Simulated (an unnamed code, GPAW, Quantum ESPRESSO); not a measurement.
# Monolayer HgI2: surface electronic structure, part 3 of 8

Aim: the bands that angle-resolved photoemission would see on monolayer HgI2, and the vacuum level. Spin–orbit coupling is left out of the bands unless a step names it.

unnamed code, Quantum ESPRESSO 7.5 and GPAW 26.7.0; DFT, LDA, plane-wave PAW, default files, scalar-relativistic (the session's first sound run).

So far, gap on the k-mesh (eV): step 2 (the crystal that the slab is cut from) 1.89.

### Step 4. Layer-resolved bands, DOS and potential (continued)

The DOS has structure finer than the step of the table below, so its rows give means over 1 eV, whole bins alone (the curve runs from -14.7 to 6.91 eV). Peaks (eV: height): total -12.1: 10.7, -6.2: 16.2, -0.6: 6.69, 6.8: 7.10; I 5p -2.8: 2.21, -2.2: 4.88, -1.7: 3.62, -0.6: 6.12; Hg 5d -6.2: 15.2; I 5s -12.1: 10.2; Hg 6s -4.8: 1.80, 1.5: 0.955, 2.0: 1.12.

* holds the states left over by the projection beside any projected weight of its own. Table of DOS by E, zero at the valence-band maximum; means over each step; values in states/eV/cell:

```csv
E (eV),total,I 5p,Hg 5d,I 5s,Hg 6s,Hg 6p*
-14,0,0,0,0,0,0
-13,0.532,0.00768,7.0e-4,0.451,0.0713,9.4e-5
-12,3.47,0.0231,0.0957,3.28,0.0610,0.00169
-11,0,0,0,0,0,0
-10,0,0,0,0,0,0
-9,0,0,0,0,0,0
-8,0,0,0,0,0,0
-7,1.69,0.150,1.52,0.00721,0.0177,0.00414
-6,8.31,0.451,7.69,0.0831,0.0628,0.0156
-5,1.74,0.725,0.215,0.0881,0.707,0.0105
-4,0.470,0.321,0.0264,0.0273,0.0852,0.00964
-3,1.65,1.52,0.0587,0.00772,0.00222,0.0608
-2,3.22,3.03,0.0658,0.00910,0.0101,0.111
-1,3.76,3.46,0.226,0.00594,0.0150,0.0478
0,1.16,1.07,0.0803,7.9e-4,5.5e-4,0.00556
1,0.321,0.152,0.00214,0.00253,0.144,0.0206
2,1.65,0.805,0.00525,0.0251,0.725,0.0922
3,0.0262,0.0128,4.1e-5,7.1e-4,0.0115,0.00117
4,0.122,0.00260,0,2.2e-4,9.2e-4,0.118
5,2.25,0.0628,7.0e-4,0.00300,0.0257,2.16
6,4.07,0.0750,0.00166,0.00115,0.00743,3.99
```

This run's widths, added to any smearing of the DOS itself: Gaussian 0.2 eV, Lorentzian 0.2 eV. Table of intensity by binding energy, zero at the valence-band maximum; values in % of the maximum within 13 eV:

```
binding energy (eV)  21.2 eV  150 eV  1486.7 eV  5414.7 eV
                 -1    0.711   0.424      0.264      0.301
                  0     9.55    5.34       3.13       3.61
                  1     27.8    15.5       8.97       10.4
                  2     26.0    14.0       7.69       9.13
                  3     12.9    7.16       4.10       4.80
                  4     2.85    2.05       1.40       1.61
                  5     10.9    9.28       6.75       8.09
                  6     68.7    69.4       69.8       69.7
                  7     7.34    7.25       7.17       7.19
                  8     1.04    1.06      0.996       1.02
                  9    0.435   0.514      0.429      0.459
                 10    0.245   0.454      0.296      0.353
                 11    0.160   0.965      0.435      0.627
                 12        -    40.0       14.8       23.9
                 13        -    3.89       1.44       2.37
                 14        -   0.419      0.184      0.270
```

Maxima picked by a test of local sharpness, so broad peaks and shoulders can be missing; peaks within 0.45 eV of a curve's cut are left out. Valence peaks, by row:

```
photon energy (eV)  binding energy (eV)  height (% of the maximum within 13 eV)  main shell  its share (%)
              21.2                6.264                                     100       Hg 5d          93.36
              21.2                4.814                                   15.24        I 5p          67.96
              21.2                2.164                                   30.09        I 5p          96.79
              21.2                1.714                                   25.26        I 5p          96.83
              21.2               0.6637                                   41.22        I 5p          92.88
               150                12.11                                   49.37        I 5s          96.27
               150                6.264                                     100       Hg 5d          95.27
               150                4.814                                    12.9        I 5p          41.91
               150                2.164                                   16.22        I 5p          93.71
               150                1.714                                   13.62        I 5p          93.74
               150               0.6637                                   23.05        I 5p          86.71
              1487                12.11                                   18.25        I 5s          90.45
              1487                6.264                                     100       Hg 5d          97.71
              1487                4.814                                   8.826       Hg 5d          50.37
              1487                2.164                                   8.867        I 5p          89.47
              1487               0.6637                                   13.49        I 5p           77.3
              5415                12.11                                   29.54        I 5s          93.78
              5415                6.264                                     100       Hg 5d          96.96
              5415                4.814                                   10.92       Hg 5d          40.39
              5415                2.164                                   10.52        I 5p          90.39
              5415               0.6637                                    15.6        I 5p          80.17
```

From the valence-band maximum. Planar mean, electrostatic potential against z:

z (Å), planar mean, electrostatic potential (eV) and a bar from the least value:
```
        0       5.94 ##############################
        1       5.94 ##############################
        2       5.94 ##############################
        3       5.94 ##############################
        4       5.94 ##############################
        5       5.92 ##############################
        6       5.48 #############################
        7      -0.19 #############
        8      -1.56 #########
        9      -5.01 
       10      -3.00 ######
       11      -0.70 ############
       12       2.22 ####################
       13       5.75 #############################
       14       5.93 ##############################
       15       5.94 ##############################
       16       5.94 ##############################
       17       5.94 ##############################
       18       5.94 ##############################
```

Window up to 6.9 eV. Shell moments, by row:

| element | shell | occupied states an atom | centre of occupied part (eV) | rms width of occupied part (eV) | centre up to the window's top (eV) | rms width up to the window's top (eV) |
| --- | --- | --- | --- | --- | --- | --- |
| I | 5s | 1.981 | -11.79 | 1.726 | -11.67 | 2.156 |
| I | 5p | 5.378 | -2.129 | 1.697 | -1.681 | 2.166 |
| Hg | 6s | 1.033 | -5.787 | 2.681 | -2.114 | 4.388 |
| Hg | 6p* | 0.2665 | -2.581 | 1.636 | 5.658 | 1.674 |
| Hg | 5d | 9.976 | -6.073 | 1.239 | -6.063 | 1.274 |

Table of broadened DOS, unweighted empty DOS by E, zero at the valence-band maximum; read off at these points:

```csv
E (eV),"broadened DOS, unweighted empty DOS (states/eV/cell)"
-0.94,0
-0.64,0
-0.44,0
-0.14,0
-0.04,0
0.06,0
0.36,2.9e-4
0.56,0.00455
0.86,0.0793
1.06,0.278
1.36,0.955
1.56,1.43
1.86,1.83
1.96,1.88
2.06,1.83
2.36,1.08
2.56,0.480
2.86,0.0513
3.06,0.00511
3.36,5.2e-4
3.56,0.00477
3.86,0.0422
4.06,0.118
4.36,0.616
4.56,1.21
4.86,1.94
5.06,2.52
5.36,3.14
5.56,3.86
5.76,4.17
5.86,3.99
6.06,3.66
6.36,3.92
```

Recipe: projected DOS times atomic cross section and asymmetry factor (linear light, 54.7° from the polarisation), occupied states only, Fermi edge at 77 K, a Lorentzian width of 0.2 eV growing by 0 eV per eV of binding energy, and a resolution of 0.2 eV. Each atom is damped by exp[−depth/(λ cos θ)], θ = 60° from the normal, λ from the universal curve. Curves are cut 10 eV under the photon energy, above any shell that the free atom's threshold puts out of reach, or at the lower edge of the window: 11.1 eV at 21.2 eV, 14.7 eV at 150 eV, 14.7 eV at 1486.7 eV and 14.7 eV at 5414.7 eV. A star in tables and legends marks shells that hold the states left over by the projection (1.0 % of the filled ones), a stand-in for orbitals that the files don't project on. Matrix elements of the solid and inelastic losses aren't modelled, nor non-dipole terms, which matter above 3 keV.

Share of each shell in the spectrum's area (%), by photon energy:

| shell | 21.2 eV | 150 eV | 1486.7 eV | 5414.7 eV |
| --- | --- | --- | --- | --- |
| I 5s | 0.0 | 20.2 | 9.5 | 14.4 |
| I 5p | 52.8 | 28.7 | 20.2 | 21.9 |
| Hg 6s | 0.3 | 1.1 | 0.8 | 1.6 |
| Hg 5d | 46.8 | 50.0 | 69.4 | 62.0 |

Cross sections used, in Mb an electron:

```csv
shell,21.2 eV,150 eV,1486.7 eV,5414.7 eV
I 5s,-,0.030,9.6e-4,8.5e-5
I 5p,1.9,0.016,7.5e-4,4.8e-5
Hg 6s,0.13,0.0070,3.3e-4,3.7e-5
Hg 5d,1.9,0.034,0.0028,1.5e-4
```

Regions along c: top from 10.7 to 15.1 Å, middle from 8.8 to 10.0 Å.

States with weight above 0.08 nearest the zero at S of the zone, within the window kept, -6.6 to 5.7 eV (levels that the program groups as degenerate share a row):

| E (eV) | weight, total | weight, top | weight, middle |
| --- | --- | --- | --- |
| -5.94 | 1.00 | 0.04 | 0.68 |
| -4.82 | 1.00 | 0.14 | 0.47 |
| -3.69 | 1.00 | 0.31 | 0.12 |
| -2.21 | 1.00 | 0.29 | 0.17 |
| -1.85 | 1.00 | 0.32 | 0.10 |
| -0.67 | 1.00 | 0.28 | 0.18 |
| -0.32 | 1.00 | 0.37 | 0.10 |
| 1.18 | 1.00 | 0.26 | 0.25 |
| 4.49 | 1.00 | 0.28 | 0.17 |
| 5.57 | 1.00 | 0.33 | 0.14 |

States with weight above 0.08 nearest the zero at Γ of the zone, within the window kept, -6.6 to 5.7 eV (levels that the program groups as degenerate share a row):

| E (eV) | weight, total | weight, top | weight, middle |
| --- | --- | --- | --- |
| -4.40 | 1.00 | 0.21 | 0.25 |
| -1.59 | 1.00 | 0.30 | 0.10 |
| -0.73 | 1.00 | 0.36 | 0.05 |
| -0.68 | 1.00 | 0.36 | 0.04 |
| -0.01 | 1.00 | 0.36 | 0.11 |
| 0.00 | 1.00 | 0.36 | 0.11 |
| 1.88 | 1.00 | 0.23 | 0.23 |
| 4.07 | 1.00 | 0.27 | 0.12 |
| 5.54 | 1.00 | 0.36 | 0.04 |
| 5.54 | 1.00 | 0.26 | 0.04 |

States with weight above 0.08 nearest the zero at N of the zone, within the window kept, -6.6 to 5.7 eV (levels that the program groups as degenerate share a row):

| E (eV) | weight, total | weight, top | weight, middle |
| --- | --- | --- | --- |
| -5.95 | 1.00 | 0.04 | 0.68 |
| -4.86 | 1.00 | 0.14 | 0.48 |
| -3.69 | 1.00 | 0.32 | 0.12 |
| -2.25 | 1.00 | 0.29 | 0.17 |
| -1.82 | 1.00 | 0.32 | 0.10 |
| -0.64 | 1.00 | 0.28 | 0.18 |
| -0.31 | 1.00 | 0.37 | 0.09 |
| 1.18 | 1.00 | 0.26 | 0.24 |
| 4.53 | 1.00 | 0.28 | 0.16 |
| 5.62 | 1.00 | 0.34 | 0.13 |

States with weight above 0.08 nearest the zero at P of the zone, within the window kept, -6.6 to 5.7 eV (levels that the program groups as degenerate share a row):

| E (eV) | weight, total | weight, top | weight, middle |
| --- | --- | --- | --- |
| -5.95 | 1.00 | 0.04 | 0.68 |
| -4.86 | 1.00 | 0.14 | 0.48 |
| -3.69 | 1.00 | 0.32 | 0.12 |
| -2.25 | 1.00 | 0.29 | 0.17 |
| -1.82 | 1.00 | 0.32 | 0.10 |
| -0.64 | 1.00 | 0.28 | 0.18 |
| -0.31 | 1.00 | 0.37 | 0.09 |
| 1.18 | 1.00 | 0.26 | 0.24 |
| 4.53 | 1.00 | 0.28 | 0.16 |
| 5.62 | 1.00 | 0.34 | 0.13 |

The largest force component on a free atom is 0.098 eV/Å. The relaxation held a dispersion term that this run leaves out, so the two needn't agree; the term doesn't enter the levels.

### Step 5. With PBEsol

This step: DFT, PBEsol, plane-wave PAW, default files, scalar-relativistic (unnamed code).

The run is repeated with PBEsol on the same cell, to see how much the levels hang on the functional.

The input, input.yaml:

```yaml
crystal:
  lattice:
    - [4.1156371563, 0.1911561297, 0.0]
    - [1.902785828, 3.6543694341, 0.0]
    - [0.0, 0.0, 18.7046551]
  atoms:
    - { symbol: I, position: [0.6723043492, 0.6723043492, 0.5926427811] }
    - { symbol: Hg, position: [0.3413012004, 0.3413012004, 0.500012683] }
    - { symbol: I, position: [0.0102944504, 0.0102944504, 0.4073818069] }
kpoints:
  mp_grid: { grid: [8, 8, 1] }
scf:
  occupations: { method: fermi_dirac, width: 0.02 }
  n_extra_bands: 8
hamiltonian:
  xc: pbesol
  pseudopotentials: { kind: paw }
output:
  forces: true
  write_potential: true
  volumetric_format: []
  eigenstates:
    kpoints:
      - [0.5, 0.0, 0.0]
      - [0.45833333, 0.0, 0.0]
      - [0.41666667, 0.0, 0.0]
      - [0.375, 0.0, 0.0]
      - [0.33333333, 0.0, 0.0]
      - [0.29166667, 0.0, 0.0]
      # [... 38 more points ...]
      - [0.04545455, -0.04545455, 0.0]
      - [0.02272727, -0.02272727, 0.0]
    e_range: [-8.0, 6.0]
    unfold:
      supercell_matrix: [[1, 0, 0], [0, 1, 0], [0, 0, 1]]
      layers:
        axis: 3
        edges: [0.193531, 0.43054, 0.467935, 0.53209, 0.569467, 0.806493]
```

On the command line:

```bash
$ dft run input.yaml --threads 8 --pin off --max-ram 14336MiB --backend cpu --events-out ev --progress --plain --runs-dir out
```

Numbers of over 12 decimals in the logs are rounded to 6 here.

The log of the run:

```text
[...]
Crystal: 3 atoms, lattice volume = 274.516 Å³
Basis set: ecut = 420 eV, 5315 PW (Γ), exchange–correlation on 60×60×256 points (8 copies of the dense FFT grid, shifted against one another)
Bands: 35, of which v1, the nominal top of the filled ones, is band 27 counted from 1 (26 counted from 0)
Symmetry: 4 space group operations
[...]
k-points: 21 of 64
[...]
SCF iter   1: F=—  HF=-28533.207795 eV  |F-HF|=—  |Δ(HF+E_count)|=         —  Δρ=1.83e-3  dr2=7.10e-3  ethr=1.77e-3  ⟨swp⟩=11.6  Hψ=4127  notcnv=0  defer=3
[...]
SCF iter   7: F=-28533.206819 eV  HF=-28533.206819 eV  |F-HF|=2.19e-9  |Δ(HF+E_count)|=   2.06e-7  Δρ=1.27e-6  dr2=8.12e-9  ethr=1.37e-10  ⟨swp⟩=12.2  Hψ=5026  notcnv=0
SCF 1 converged in 7 iterations: F = -28533.206819 eV  dr2 = 8.12e-9
[...]
SCF converged after 7 iterations
an eigenvalue changed by more than its tolerance at an iteration that met the thresholds in force, so the SCF went on 1 time: the last check found none over its tolerance
Free energy (F): -28533.206819 eV
[...]
Internal energy: -28533.206819 eV  (E = F + TS)
E sigma→0 (E₀):  -28533.206819 eV
Fermi energy:    -0.147867 eV
[...]
--- Forces (eV/Å), atoms counted from 1 ---
  atom   1  I      0.00686288     0.00438510     0.31020650
  atom   2  Hg     0.00000000    -0.00000000     0.00000000
  atom   3  I     -0.00686288    -0.00438510    -0.31020650
  max |Σ_I F_I| component: 0.00e0 eV/Å
--- Band table (eV; the first three rows and the last of 21) ---
  k-point 0: bands = [... 23 lower, -1.5014, -1.4466, -0.7758, -0.7704, 1.2284, 3.3679, 4.6621, 4.7060, ... 4 higher]
  k-point 1: bands = [... 23 lower, -2.0834, -1.6552, -1.3702, -0.8459, 1.5868, 3.9628, 4.5068, 4.8310, ... 4 higher]
  k-point 2: bands = [... 23 lower, -2.5086, -2.0658, -1.7770, -0.9690, 1.4206, 3.9791, 5.0370, 5.2487, ... 4 higher]
  k-point 20: bands = [... 23 lower, -3.0259, -2.5916, -1.4080, -1.0801, 0.4861, 3.8214, 4.9118, 5.3222, ... 4 higher]
```

Wall time 7.2 s (8 threads of Arm Neoverse N1, shared host); peak memory 0.92 GiB; 54 s of CPU time.

This step gave:

* free energy: -28533.2068 eV
* Fermi energy: -0.1479 eV
* gap on the k-mesh: 1.253 eV
* ionisation potential, upper face: 5.765 eV
* upper vacuum level less the lowest empty level (Kohn–Sham affinity): 4.512 eV
* ionisation potential, lower face: 5.765 eV

A(k,E), total over k along the path and E. Zero: valence-band maximum.

Values in eV⁻¹, 12 rows by 16 columns, each cell a mean:
```
0.94 0.94 1.55 1.98 1.83 1.98 0.95 0.99 1.00 1.11 1.48 1.46 1.38 1.72 2.37 1.82
0.72 0.44 0.34 0.73 0.89 0.36 0.32 0.58 0.64 0.10 0.05 0.05 0.06 0.08 0.21 0.89
0.05 0.06 0.17 0.13 0.11 0.20 0.07 0.05 0.05 0.04 0.05 0.05 0.07 0.16 0.24 0.11
0.17 0.77 0.77 0.83 0.86 0.75 0.83 0.36 0.15 0.64 0.83 0.84 0.84 0.77 0.70 0.86
0.79 0.19 0.09 0.14 0.17 0.10 0.11 0.61 0.82 0.30 0.09 0.08 0.07 0.07 0.09 0.17
1.31 1.05 1.00 1.94 2.24 1.24 1.00 1.30 1.39 0.95 0.38 0.41 0.73 0.98 1.59 2.21
0.86 1.57 2.59 2.33 2.01 2.68 1.84 1.04 0.72 0.94 1.45 1.43 1.40 1.76 2.51 2.03
1.46 1.29 0.88 0.19 0.19 0.54 1.33 1.28 1.50 1.70 1.59 1.51 1.70 1.72 0.36 0.19
0.89 0.66 0.11 0.09 0.09 0.10 0.40 0.91 0.86 0.94 1.12 1.20 0.74 0.14 0.09 0.09
0.91 0.89 0.89 0.89 0.89 0.89 0.88 0.87 0.90 0.82 0.63 0.67 0.84 0.89 0.89 0.89
1.68 1.16 0.81 0.79 0.80 0.79 0.98 1.56 1.74 1.66 1.45 1.35 1.12 0.89 0.79 0.80
2.82 3.30 3.61 3.59 3.60 3.61 3.49 2.96 2.79 2.94 3.32 3.34 3.39 3.55 3.60 3.60
```
Columns: k along the path (Å⁻¹) from 0 to 3.29 (not evenly spaced); rows upwards: E (eV) from -7.08 to 5.71.

Peaks of A(k,E) at the labelled points: for each region the eleven nearest the zero at most, each over 6 % of that point's highest, and the highest may be left out; weight and spread sum the levels within three half widths or 0.3 eV, so near peaks share levels. Peaks of the spectral function, the first 40 of 113 rows:

```
point  weight on  E (eV)  A (1/eV)  weight near the peak  rms spread of levels (eV)
    S      total   -5.94     6.739                     2                      0.012
    S      total   -4.78     3.277                     1                          0
    S      total   -3.68     3.246                     1                          0
    S      total   -2.22     3.461                     1                          0
    S      total   -1.86     3.475                     1                          0
    S      total   -0.68     3.454                     1                          0
    S      total   -0.32     3.466                     1                          0
    S      total    1.26     3.194                     1                          0
    S      total    4.54     3.211                     1                          0
    S      total    5.64     3.328                     1                          0
    S        top   -5.94     0.159                 0.041                      0.005
    S        top   -4.78     0.476                 0.146                          0
    S        top   -3.68     1.006                 0.313                          0
    S        top   -2.22     1.021                 0.294                          0
    S        top   -1.86     1.086                 0.315                          0
    S        top   -0.66     0.992                 0.281                          0
    S        top   -0.32     1.258                 0.371                          0
    S        top    1.26     0.825                 0.258                          0
    S        top    4.54     0.884                 0.275                          0
    S        top    5.64     1.096                 0.331                          0
    S     middle   -5.94     5.256                 1.585                      0.012
    S     middle   -4.78     1.537                 0.467                          0
    S     middle   -3.68      0.41                 0.119                          0
    S     middle   -2.22     0.582                 0.171                          0
    S     middle   -1.86     0.385                 0.104                          0
    S     middle   -0.68     0.609                 0.182                          0
    S     middle   -0.32     0.362                 0.097                          0
    S     middle    1.26     0.795                  0.25                          0
    S     middle    4.54      0.53                 0.165                          0
    S     middle    5.64     0.471                  0.14                          0
    Γ      total   -6.54     8.231                     3                      0.051
    Γ      total   -6.12     6.952                     2                      0.001
    Γ      total   -4.36     3.238                     1                          0
    Γ      total   -1.58     3.298                     1                          0
    Γ      total    -0.7     6.093                     2                      0.027
    Γ      total       0     6.503                     2                      0.003
    Γ      total       2     3.226                     1                          0
    Γ      total    4.14     3.252                     1                          0
    Γ      total    5.46     6.244                     2                      0.022
    Γ        top    -6.5     0.217                 0.085                      0.054
```

From the valence-band maximum. Planar mean, electrostatic potential against z:

```
z (Å)  planar mean, electrostatic potential (eV)
  0.0                                       5.76
  0.5                                       5.76
  1.0                                       5.76
  1.5                                       5.76
  2.0                                       5.76
  2.5                                       5.76
  3.0                                       5.76
  3.5                                       5.76
  4.0                                       5.76
  4.5                                       5.76
  5.0                                       5.74
  5.5                                       5.66
  6.0                                       5.31
  6.5                                       3.71
  7.0                                     -0.302
  7.5                                     -0.677
  8.0                                      -1.67
  8.5                                      -2.15
  9.0                                      -5.13
  9.5                                      -6.00
 10.0                                      -3.13
 10.5                                      -2.01
 11.0                                     -0.802
 11.5                                     -0.860
 12.0                                       2.08
 12.5                                       4.92
 13.0                                       5.58
 13.5                                       5.72
 14.0                                       5.76
 14.5                                       5.76
 15.0                                       5.76
 15.5                                       5.76
 16.0                                       5.76
 16.5                                       5.76
 17.0                                       5.76
 17.5                                       5.76
 18.0                                       5.76
 18.5                                       5.76
```

Levels are drawn here with a half width of 0.1 eV, so heights of A(k,E) don't compare between steps with other widths.

Side by side:

```csv
quantity,this run,base run,difference
"ionisation potential, upper face (eV)",5.765,5.9431,-0.178
upper vacuum level less the lowest empty level (Kohn–Sham affinity) (eV),4.5118,4.7625,-0.251
gap on the k-mesh (eV),1.2532,1.1806,0.0726
```

One result that differs is the gap on the k-mesh, 1.25 eV against 1.18 eV.

(Part 3 of 8 ends here.)

[Logs are printed without paths, hosts, clocks, repeated set-up lines and the standing remarks that a program may print on its own settings, such as how far it seeks lower states.]

[Hosts, paths, dates, database ids (printed as entryN), source tags and the programs' standing remarks are cut or masked in the printed files.]

[Maps of the electrostatic potential energy from the unnamed code leave out the sawtooth potential of an applied field or a dipole correction, so their vacuum need not be flat; work functions include it.]
